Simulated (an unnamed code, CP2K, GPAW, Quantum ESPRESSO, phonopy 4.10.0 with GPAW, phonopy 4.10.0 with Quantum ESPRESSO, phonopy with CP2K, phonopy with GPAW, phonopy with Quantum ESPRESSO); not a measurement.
## SiC (Moissanite): zone-centre modes from displaced atoms

Wanted: relaxed cell and Γ modes of SiC (Moissanite), from more than one program.

Program: Quantum ESPRESSO 7.5. Level of theory: DFT PBE, scalar-relativistic, plane waves, SSSP efficiency pseudopotentials (first level). Results are calculated unless marked as measured.

This is a report of a sequence of runs, with most program output left out.

## (1) Set-up

It takes space group P6_3mc (No. 186, hexagonal). The conventional cell has a = 3.076 Å, b = 3.076 Å, c = 5.048 Å, α = 90.00°, β = 90.00°, γ = 120.00°. Si has 4 C at 1.87 to 1.94 Å nearest. Nearest to C lie 4 Si at 1.87 to 1.94 Å. Farther neighbours are not listed.

As a file:

```cif
data_structure
_symmetry_space_group_name_H-M 'P6_3mc'
_symmetry_Int_Tables_number 186
_cell_length_a 3.0760
_cell_length_b 3.0760
_cell_length_c 5.0480
_cell_angle_alpha 90.000
_cell_angle_beta 90.000
_cell_angle_gamma 120.000
_cell_volume 41.36
loop_
_atom_site_label
_atom_site_type_symbol
_atom_site_symmetry_multiplicity
_atom_site_Wyckoff_symbol
_atom_site_fract_x
_atom_site_fract_y
_atom_site_fract_z
_atom_site_occupancy
Si1 Si 2 b 0.33333 0.66667 0.00000 1
C1 C 2 b 0.33333 0.66667 0.38500 1
```

## (2) A first look

A cheap run with smearing and empty bands tells whether the crystal has a gap, which sets the smearing width and the k meshes later on.

This step: DFT PBE, scalar-relativistic, plane waves, PAW (unnamed code).

input.yaml reads:

```yaml
crystal:
  lattice:
    - [3.076, 0.0, 0.0]
    - [-1.538, 2.66389414, 0.0]
    - [0.0, 0.0, 5.048]
  atoms:
    - { symbol: Si, position: [0.33333333, 0.66666667, 0.0] }
    - { symbol: Si, position: [0.66666667, 0.33333333, 0.5] }
    - { symbol: C, position: [0.33333333, 0.66666667, 0.385] }
    - { symbol: C, position: [0.66666667, 0.33333333, 0.885] }
kpoints:
  mp_grid: { grid: [6, 6, 4] }
hamiltonian:
  xc: pbe
scf:
  occupations: { method: gaussian, width: 0.1 }
output:
  forces: true
  stress: true
  eigenvalues: true
```

Run with:

```
$ dft run input.yaml --threads 2 --pin off --max-ram 5120MiB --backend cpu --events-out ev --progress --plain --runs-dir out
```

Elapsed: 0.43 s, on 2 threads of AMD EPYC 9R14 (Zen 4), shared host; peak memory 0.31 GiB; 0.72 s of CPU time.

Numbers from this step:

| Item | Value |
| --- | --- |
| pressure | 3.696 GPa |
| gap on the k-mesh | 2.322 eV |
| volume per atom | 10.34 Å³ |

A gap of 2.3 eV opens on this mesh, so the crystal is taken as an insulator; the start stands at 3.7 GPa.

## (3) The level's own cell, Quantum ESPRESSO PBE

A level has its own equilibrium cell, which is sought here; levels that aren't relaxed below take the first one's cell. Plane waves with SSSP efficiency potentials: the basis doesn't move with the atoms and converges with the cutoff.

This step: DFT PBE, scalar-relativistic, plane waves, SSSP efficiency pseudopotentials (Quantum ESPRESSO 7.5).

relax.py reads:

```python
import os
import numpy as np
from ase.io import read, write
from ase.calculators.espresso import Espresso, EspressoProfile
from ase.constraints import FixSymmetry
from ase.optimize import BFGS
from ase.filters import FrechetCellFilter

def calculator(label):
    return Espresso(profile=EspressoProfile(command='mpirun -n 2 pw.x -nk 2', pseudo_dir=os.path.abspath('pseudo')), directory=label,
                    pseudopotentials={'Si': 'Si.upf', 'C': 'C.upf'}, kpts=(9, 9, 6),
                    input_data=dict(ecutwfc=81.0, ecutrho=648.0, occupations='smearing', smearing='gaussian', degauss=0.002, conv_thr=1e-10,
                                    mixing_beta=0.7, electron_maxstep=200, tprnfor=True, tstress=True))

atoms = read('POSCAR')
atoms.set_constraint(FixSymmetry(atoms, symprec=1e-3))
atoms.calc = calculator('relax')
opt = BFGS(FrechetCellFilter(atoms), trajectory='relax.traj')
if not opt.run(fmax=0.002, steps=80):
    raise RuntimeError('relaxation not converged')
print('cell', atoms.cell.cellpar().round(4), 'volume per atom', round(atoms.get_volume() / len(atoms), 4))
```

POSCAR reads:

```
Si C 
 1.0000000000000000
     3.0760000000000001    0.0000000000000000    0.0000000000000000
    -1.5380000000000000    2.6638941400000000    0.0000000000000000
     0.0000000000000000    0.0000000000000000    5.0480000000000000
 Si  C  
   2   2
Direct
  0.3333333299999999  0.6666666700000000  0.0000000000000000
  0.6666666700000000  0.3333333300000000  0.5000000000000000
  0.3333333299999999  0.6666666700000000  0.3850000000000000
  0.6666666700000000  0.3333333300000000  0.8850000000000000
```

Run with:

```
$ python relax.py
```

Relaxation path:

| step | energy less that of the first step (eV) | largest force (eV/Å) | volume (Å³) |
| --- | --- | --- | --- |
| 1 | 0.0000 | 0.7569 | 41.36 |
| 2 | -0.0286 | 0.4126 | 41.48 |
| 3 | -0.0416 | 0.0704 | 41.69 |
| 4 | -0.0425 | 0.0333 | 41.74 |
| 5 | -0.0443 | 0.0231 | 42.01 |
| 6 | -0.0444 | 0.0090 | 42.06 |
| 7 | -0.0444 | 0.0016 | 42.07 |
| 8 | -0.0444 | 0.0011 | 42.07 |
| 9 | -0.0444 | 0.0033 | 42.07 |
| 10 | -0.0444 | 0.0019 | 42.06 |

| conventional cell, symmetrised | before | after | change |
| --- | --- | --- | --- |
| a (Å) | 3.076 | 3.093 | +0.6 % |
| b (Å) | 3.076 | 3.093 | +0.6 % |
| c (Å) | 5.048 | 5.076 | +0.6 % |
| volume (Å³/atom) | 10.34 | 10.52 | +1.7 % |

The atoms that moved most (Å, as changes of fractional coordinates times the final cell):

| atom | dx | dy | dz | length |
| --- | --- | --- | --- | --- |
| C4 | 0.000 | 0.000 | -0.023 | 0.023 |
| Si1 | 0.000 | 0.000 | 0.023 | 0.023 |
| Si2 | 0.000 | 0.000 | 0.023 | 0.023 |
| C3 | 0.000 | 0.000 | -0.023 | 0.023 |

Final coordinates:

```
CELL_PARAMETERS angstrom
3.09317 0.00000 0.00000
-1.54659 2.67877 0.00000
0.00000 0.00000 5.07638
ATOMIC_POSITIONS crystal
Si 0.33333 0.66667 0.00460
Si 0.66667 0.33333 0.50460
C 0.33333 0.66667 0.38040
C 0.66667 0.33333 0.88040
```

Worked out from the results:

* volume per atom: 10.52 Å³

The cutoff is raised for this step, since the stress converges more slowly than the forces and a low one would shrink the cell.

## (4) Displaced cells, Quantum ESPRESSO PBE (own cell)

At the zone centre all cells move alike, so single atoms of the unit cell are moved, by 0.01 Å along the few directions that symmetry leaves unlike.

forces.py reads:

```python
import os
import numpy as np
from ase.io import read, write
from ase.calculators.espresso import Espresso, EspressoProfile
from glob import glob

def calculator(label):
    return Espresso(profile=EspressoProfile(command='mpirun -n 2 pw.x -nk 2', pseudo_dir=os.path.abspath('pseudo')), directory=label,
                    pseudopotentials={'Si': 'Si.upf', 'C': 'C.upf'}, kpts=(9, 9, 6),
                    input_data=dict(ecutwfc=60.0, ecutrho=480.0, occupations='smearing', smearing='gaussian', degauss=0.002, conv_thr=1e-10,
                                    mixing_beta=0.7, electron_maxstep=200, tprnfor=True, tstress=False))

forces = []
for name in sorted(glob('POSCAR-*')):
    atoms = read(name, format='vasp')
    atoms.calc = calculator(name.replace('POSCAR', 'disp'))
    forces.append(atoms.get_forces())
    print(name, 'energy', round(atoms.get_potential_energy(), 6), 'eV  largest force', round(float(abs(forces[-1]).max()), 5), 'eV/A', flush=True)
np.save('forces.npy', np.array(forces))
```

POSCAR reads:

```
Si C 
 1.0000000000000000
     3.0931736985462868    0.0000000000000000    0.0000000000000000
    -1.5465868742731435    2.6787669868251966    0.0000000000000000
     0.0000000000000000    0.0000000000000000    5.0763765999999997
 Si  C  
   2   2
Direct
  0.3333333333333333  0.6666666666666666  0.0045964000000000
  0.6666666666666666  0.3333333333333333  0.5045963999999999
  0.3333333333333333  0.6666666666666666  0.3804036000000001
  0.6666666666666666  0.3333333333333333  0.8804036000000001
```

displace.py reads:

```python
import phonopy
from phonopy.interface.calculator import read_crystal_structure, write_supercells_with_displacements

cell, info = read_crystal_structure('POSCAR', interface_mode='vasp')
ph = phonopy.Phonopy(cell, supercell_matrix=[1, 1, 1], primitive_matrix='P')
ph.generate_displacements(distance=0.01)
write_supercells_with_displacements('vasp', ph.supercell, ph.supercells_with_displacements)
ph.save('phonopy_disp.yaml')
print(len(ph.supercells_with_displacements), 'displaced supercells of', len(ph.supercell), 'atoms')
```

Run with:

```
$ python displace.py
$ python forces.py
```

Hardware: 2 MPI ranks.

The largest force components lie between 0.20 and 0.23 eV/Å. The forces are taken at 60 Ry, well under the cutoff of the relaxation, so they carry a larger basis error.

## (5) Force constants by phonopy, Quantum ESPRESSO PBE (own cell)

Forces over shifts give the constants, symmetry fills in the rest, and the drift of the forces is removed so that the acoustic modes vanish at Γ.

phonons.py reads:

```python
import numpy as np
import phonopy

ph = phonopy.load('phonopy_disp.yaml', produce_fc=False, is_nac=False)
f = np.load('forces.npy')
ph.forces = f - f.mean(axis=1, keepdims=True)
ph.produce_force_constants()
ph.symmetrize_force_constants()
ph.run_qpoints([[0, 0, 0]])
print('THz', np.round(ph.qpoints.frequencies[0], 3))
ph.set_irreps([0, 0, 0], degeneracy_tolerance=0.05)
ph.show_irreps()
```

Run with:

```
$ python phonons.py
```

Numbers from this step:

* highest optical zone-centre mode (no LO-TO term): 814.7 cm⁻¹
* lowest optical zone-centre mode: 256.8 cm⁻¹

No LO-TO term; unit eigenvectors of the mass-weighted matrix. The modes at Γ (shares of kinetic energy by element, %):

| mode | frequency (cm⁻¹) | Si % | C % |
| --- | --- | --- | --- |
| 1 | 0.0 | 70 | 30 |
| 2 | 0.0 | 70 | 30 |
| 3 | 0.0 | 70 | 30 |
| 4 | 256.8 | 74 | 26 |
| 5 | 256.8 | 74 | 26 |
| 6 | 584.7 | 100 | 0 |
| 7 | 743.4 | 26 | 74 |
| 8 | 743.4 | 26 | 74 |
| 9 | 750.4 | 30 | 70 |
| 10 | 778.9 | 30 | 70 |
| 11 | 778.9 | 30 | 70 |
| 12 | 814.7 | 0 | 100 |

Displacements in mode 5 (256.8 cm⁻¹), the largest set to 1:
```
Si1  0.27  1.00  0.00
Si2 -0.27 -1.00  0.00
C3  -0.24 -0.91  0.00
C4   0.24  0.91  0.00
```

Displacements in mode 8 (743.4 cm⁻¹), the largest set to 1:
```
Si1  0.10  0.39  0.00
Si2 -0.10 -0.39  0.00
C3   0.27  1.00  0.00
C4  -0.27 -1.00  0.00
```

The lowest optical mode at Γ lies at 257 cm⁻¹.

## (6) The level's own cell, GPAW PBE

A level has its own equilibrium cell, which is sought here; levels that aren't relaxed below take the first one's cell. Plane waves don't move with the atoms and converge with the cutoff; the PAW setups add fixed atomic parts.

This step: DFT PBE, scalar-relativistic, plane waves, GPAW PAW setups (GPAW 26.7.0).

relax.py reads:

```python
import os
import numpy as np
from ase.io import read, write
from gpaw import GPAW, PW, FermiDirac
from ase.constraints import FixSymmetry
from ase.optimize import BFGS
from ase.filters import FrechetCellFilter

def calculator(label):
    return GPAW(mode=PW(850), xc='PBE', kpts={'size': (9, 9, 6), 'gamma': True}, occupations=FermiDirac(0.01),
                convergence={'forces': 1e-4, 'density': 1e-7}, maxiter=200, txt=label + '.txt')

atoms = read('POSCAR')
atoms.set_constraint(FixSymmetry(atoms, symprec=1e-3))
atoms.calc = calculator('relax')
opt = BFGS(FrechetCellFilter(atoms), trajectory='relax.traj')
if not opt.run(fmax=0.002, steps=80):
    raise RuntimeError('relaxation not converged')
print('cell', atoms.cell.cellpar().round(4), 'volume per atom', round(atoms.get_volume() / len(atoms), 4))
```

POSCAR is that of step 4.

Run with:

```
$ mpirun -n 2 gpaw python relax.py
```

Hardware: 2 MPI ranks.

Relaxation path:

| step | energy less that of the first step (eV) | largest force (eV/Å) | volume (Å³) |
| --- | --- | --- | --- |
| 1 | 0.0000 | 0.0025 | 42.06 |
| 2 | -0.0002 | 0.0012 | 42.09 |
| 3 | -0.0008 | 0.0028 | 42.24 |
| 4 | -0.0008 | 0.0013 | 42.24 |

| conventional cell, symmetrised | before | after | change |
| --- | --- | --- | --- |
| a (Å) | 3.093 | 3.098 | +0.1 % |
| b (Å) | 3.093 | 3.098 | +0.1 % |
| c (Å) | 5.076 | 5.084 | +0.1 % |
| volume (Å³/atom) | 10.52 | 10.56 | +0.4 % |

The relaxed structure:

```xyz
4
Lattice="3.0975 0.0000 0.0000 -1.5488 2.6825 0.0000 0.0000 0.0000 5.0839" Properties=species:S:1:pos:R:3 pbc="T T T"
Si    0.0000    1.7884    0.0235
Si    1.5488    0.8942    2.5654
C     0.0000    1.7884    1.9338
C     1.5488    0.8942    4.4758
```

Numbers from this step:

```
volume per atom : 10.56 Å³
```

Its volume is 0.4 % above that of the first level. The cutoff is raised for this step, since the stress converges more slowly than the forces and a low one would shrink the cell.

## (7) Displaced cells, GPAW PBE (own cell)

forces.py reads:

```python
import os
import numpy as np
from ase.io import read, write
from gpaw import GPAW, PW, FermiDirac
from glob import glob
from ase.parallel import parprint, world

def calculator(label):
    return GPAW(mode=PW(500), xc='PBE', kpts={'size': (9, 9, 6), 'gamma': True}, occupations=FermiDirac(0.01),
                convergence={'forces': 1e-4, 'density': 1e-7}, maxiter=200, txt=label + '.txt')

forces = []
for name in sorted(glob('POSCAR-*')):
    atoms = read(name, format='vasp')
    atoms.calc = calculator(name.replace('POSCAR', 'disp'))
    forces.append(atoms.get_forces())
    parprint(name, 'energy', round(atoms.get_potential_energy(), 6), 'eV  largest force', round(float(abs(forces[-1]).max()), 5), 'eV/A', flush=True)
if world.rank == 0:
    np.save('forces.npy', np.array(forces))
```

POSCAR reads:

```
Si C 
 1.0000000000000000
     3.0975233692752977    0.0000000000000000    0.0000000000000000
    -1.5487616846376488    2.6825339266083739    0.0000000000000000
     0.0000000000000000    0.0000000000000000    5.0839325999999998
 Si  C  
   2   2
Direct
  0.3333333333333333  0.6666666666666666  0.0046178000000001
  0.6666666666666666  0.3333333333333333  0.5046178000000001
  0.3333333333333333  0.6666666666666666  0.3803833000000000
  0.6666666666666666  0.3333333333333333  0.8803833000000001
```

displace.py is that of step 4.

Run with:

```
$ python displace.py
$ mpirun -n 2 gpaw python forces.py
```

Numbers from this step:

- net force left over, by displaced cell: 7.00e-5, 7.00e-5, 2.40e-4, 7.00e-5 eV/Å

The largest force components lie between 0.20 and 0.23 eV/Å. The forces are taken at 500 eV, well under the cutoff of the relaxation, so they carry a larger basis error.

## (8) From forces to phonons, GPAW PBE (own cell)

phonons.py is that of step 5.

Run with:

```
$ python phonons.py
```

Worked out from the results:

```
highest optical zone-centre mode (no LO-TO term) : 814.2 cm⁻¹
lowest optical zone-centre mode                  : 255.3 cm⁻¹
```

No LO-TO term; unit eigenvectors of the mass-weighted matrix. The modes at Γ (shares of kinetic energy by element, %):

| mode | frequency (cm⁻¹) | Si % | C % |
| --- | --- | --- | --- |
| 1 | 0.0 | 70 | 30 |
| 2 | 0.0 | 70 | 30 |
| 3 | 0.0 | 70 | 30 |
| 4 | 255.3 | 74 | 26 |
| 5 | 255.3 | 74 | 26 |
| 6 | 585.2 | 100 | 0 |
| 7 | 743.8 | 26 | 74 |
| 8 | 743.8 | 26 | 74 |
| 9 | 751.4 | 30 | 70 |
| 10 | 779.2 | 30 | 70 |
| 11 | 779.2 | 30 | 70 |
| 12 | 814.2 | 0 | 100 |

The highest optical mode goes from 814.7 cm⁻¹ in the first level to 814.2 cm⁻¹, in a cell 0.4 % larger.

## (9) Side by side: Quantum ESPRESSO PBE SSSP efficiency 60 (own cell) and GPAW PBE 500 (own cell)

Modes are matched by rank at each shared wavevector, so modes of unlike symmetry can be paired where their order differs.

Numbers from this step:

```
root-mean-square difference : 0.83 cm⁻¹
largest difference          : 1.43 cm⁻¹
```

Mode numbers are those of the first run; the acoustic modes at Γ are left out. Frequencies side by side, by row:

| q (reciprocal lattice) | mode | Quantum ESPRESSO PBE SSSP efficiency 60 (own cell) (cm⁻¹) | GPAW PBE 500 (own cell) (cm⁻¹) |
| --- | --- | --- | --- |
| 0 0 0 | 4 | 256.8 | 255.3 |
| 0 0 0 | 5 | 256.8 | 255.3 |
| 0 0 0 | 6 | 584.6 | 585.2 |
| 0 0 0 | 7 | 743.4 | 743.8 |
| 0 0 0 | 8 | 743.4 | 743.8 |
| 0 0 0 | 9 | 750.4 | 751.4 |
| 0 0 0 | 10 | 778.9 | 779.2 |
| 0 0 0 | 11 | 778.9 | 779.2 |
| 0 0 0 | 12 | 814.7 | 814.2 |

The largest difference on the solved modes is 1.43 cm⁻¹, 0.18 % of the first level's highest frequency.

## (10) Relaxing the atoms, CP2K PBE DZVP-MOLOPT-SR-GTH

The cell is kept, and the atoms are brought to rest at this level, so that the force constants belong to its own geometry. Gaussian orbitals (DZVP-MOLOPT-SR-GTH) carry the states and a plane-wave grid the density; both limit the forces.

This step: DFT PBE, Gaussian and plane waves, DZVP-MOLOPT-SR-GTH basis, GTH pseudopotentials (CP2K 2026.2).

relax.py reads:

```python
import os
import numpy as np
from ase.io import read, write
from ase.units import Rydberg
from ase.calculators.cp2k import CP2K
from ase.constraints import FixSymmetry
from ase.optimize import BFGS

INP = '''&FORCE_EVAL
 &DFT
  &XC
   &XC_FUNCTIONAL PBE
   &END
  &END
  &MGRID
   REL_CUTOFF 60
  &END
  &QS
   EPS_DEFAULT 1E-12
  &END
  &KPOINTS
   SCHEME MONKHORST-PACK 9 9 6
   GAMMA_CENTERED T
  &END
  &SCF
   EPS_SCF 2E-8
   SCF_GUESS ATOMIC
   ADDED_MOS 8
   &DIAGONALIZATION
   &END
   &MIXING
    METHOD BROYDEN_MIXING
    ALPHA 0.2
    NBUFFER 10
   &END
   &SMEAR
    METHOD FERMI_DIRAC
    ELECTRONIC_TEMPERATURE 300
   &END
  &END
 &END
&END'''

def calculator(label):
    return CP2K(command='mpirun -n 2 cp2k.psmp -s', label=label, xc=None, basis_set='DZVP-MOLOPT-SR-GTH', basis_set_file='BASIS_MOLOPT',
                potential_file='GTH_POTENTIALS', pseudo_potential='GTH-PBE', cutoff=800 * Rydberg, max_scf=200,
                stress_tensor=False, print_level='MEDIUM', inp=INP)

atoms = read('POSCAR')
atoms.set_constraint(FixSymmetry(atoms, symprec=1e-3))
atoms.calc = calculator('relax')
opt = BFGS(atoms, trajectory='relax.traj')
if not opt.run(fmax=0.002, steps=80):
    raise RuntimeError('relaxation not converged')
print('cell', atoms.cell.cellpar().round(4), 'volume per atom', round(atoms.get_volume() / len(atoms), 4))
```

POSCAR reads:

```
Si C 
 1.0000000000000000
     3.0931736985462868    0.0000000000000000    0.0000000000000000
    -1.5465868742731435    2.6787669868251966    0.0000000000000000
     0.0000000000000000    0.0000000000000000    5.0763765999999997
 Si  C  
   2   2
Direct
  0.3333333333333333  0.6666666666666666  0.0045964000000000
  0.6666666666666666  0.3333333333333333  0.5045963999999999
  0.3333333333333333  0.6666666666666666  0.3804036000000001
  0.6666666666666666  0.3333333333333333  0.8804036000000001
```

Run with:

```
$ python relax.py
```

Hardly anything moved in the relaxation; the energy changed by under 0.2 meV an atom.

Numbers from this step:

| Item | Value |
| --- | --- |
| volume per atom | 10.52 Å³ |

The free energy falls by 0.0 meV an atom, and the optimiser's largest gradient ends at 4.2e-4 eV/Å.

(Continued in part 2 of 2.)

[Host names and launcher messages were left out of these logs when they were recorded.]

[Logs are printed without paths, hosts, clocks, repeated set-up lines and the standing remarks that a program may print on its own settings, such as how far it seeks lower states.]

[Hosts, paths, dates, database ids (printed as entryN), source tags and the programs' standing remarks are cut or masked in the printed files.]
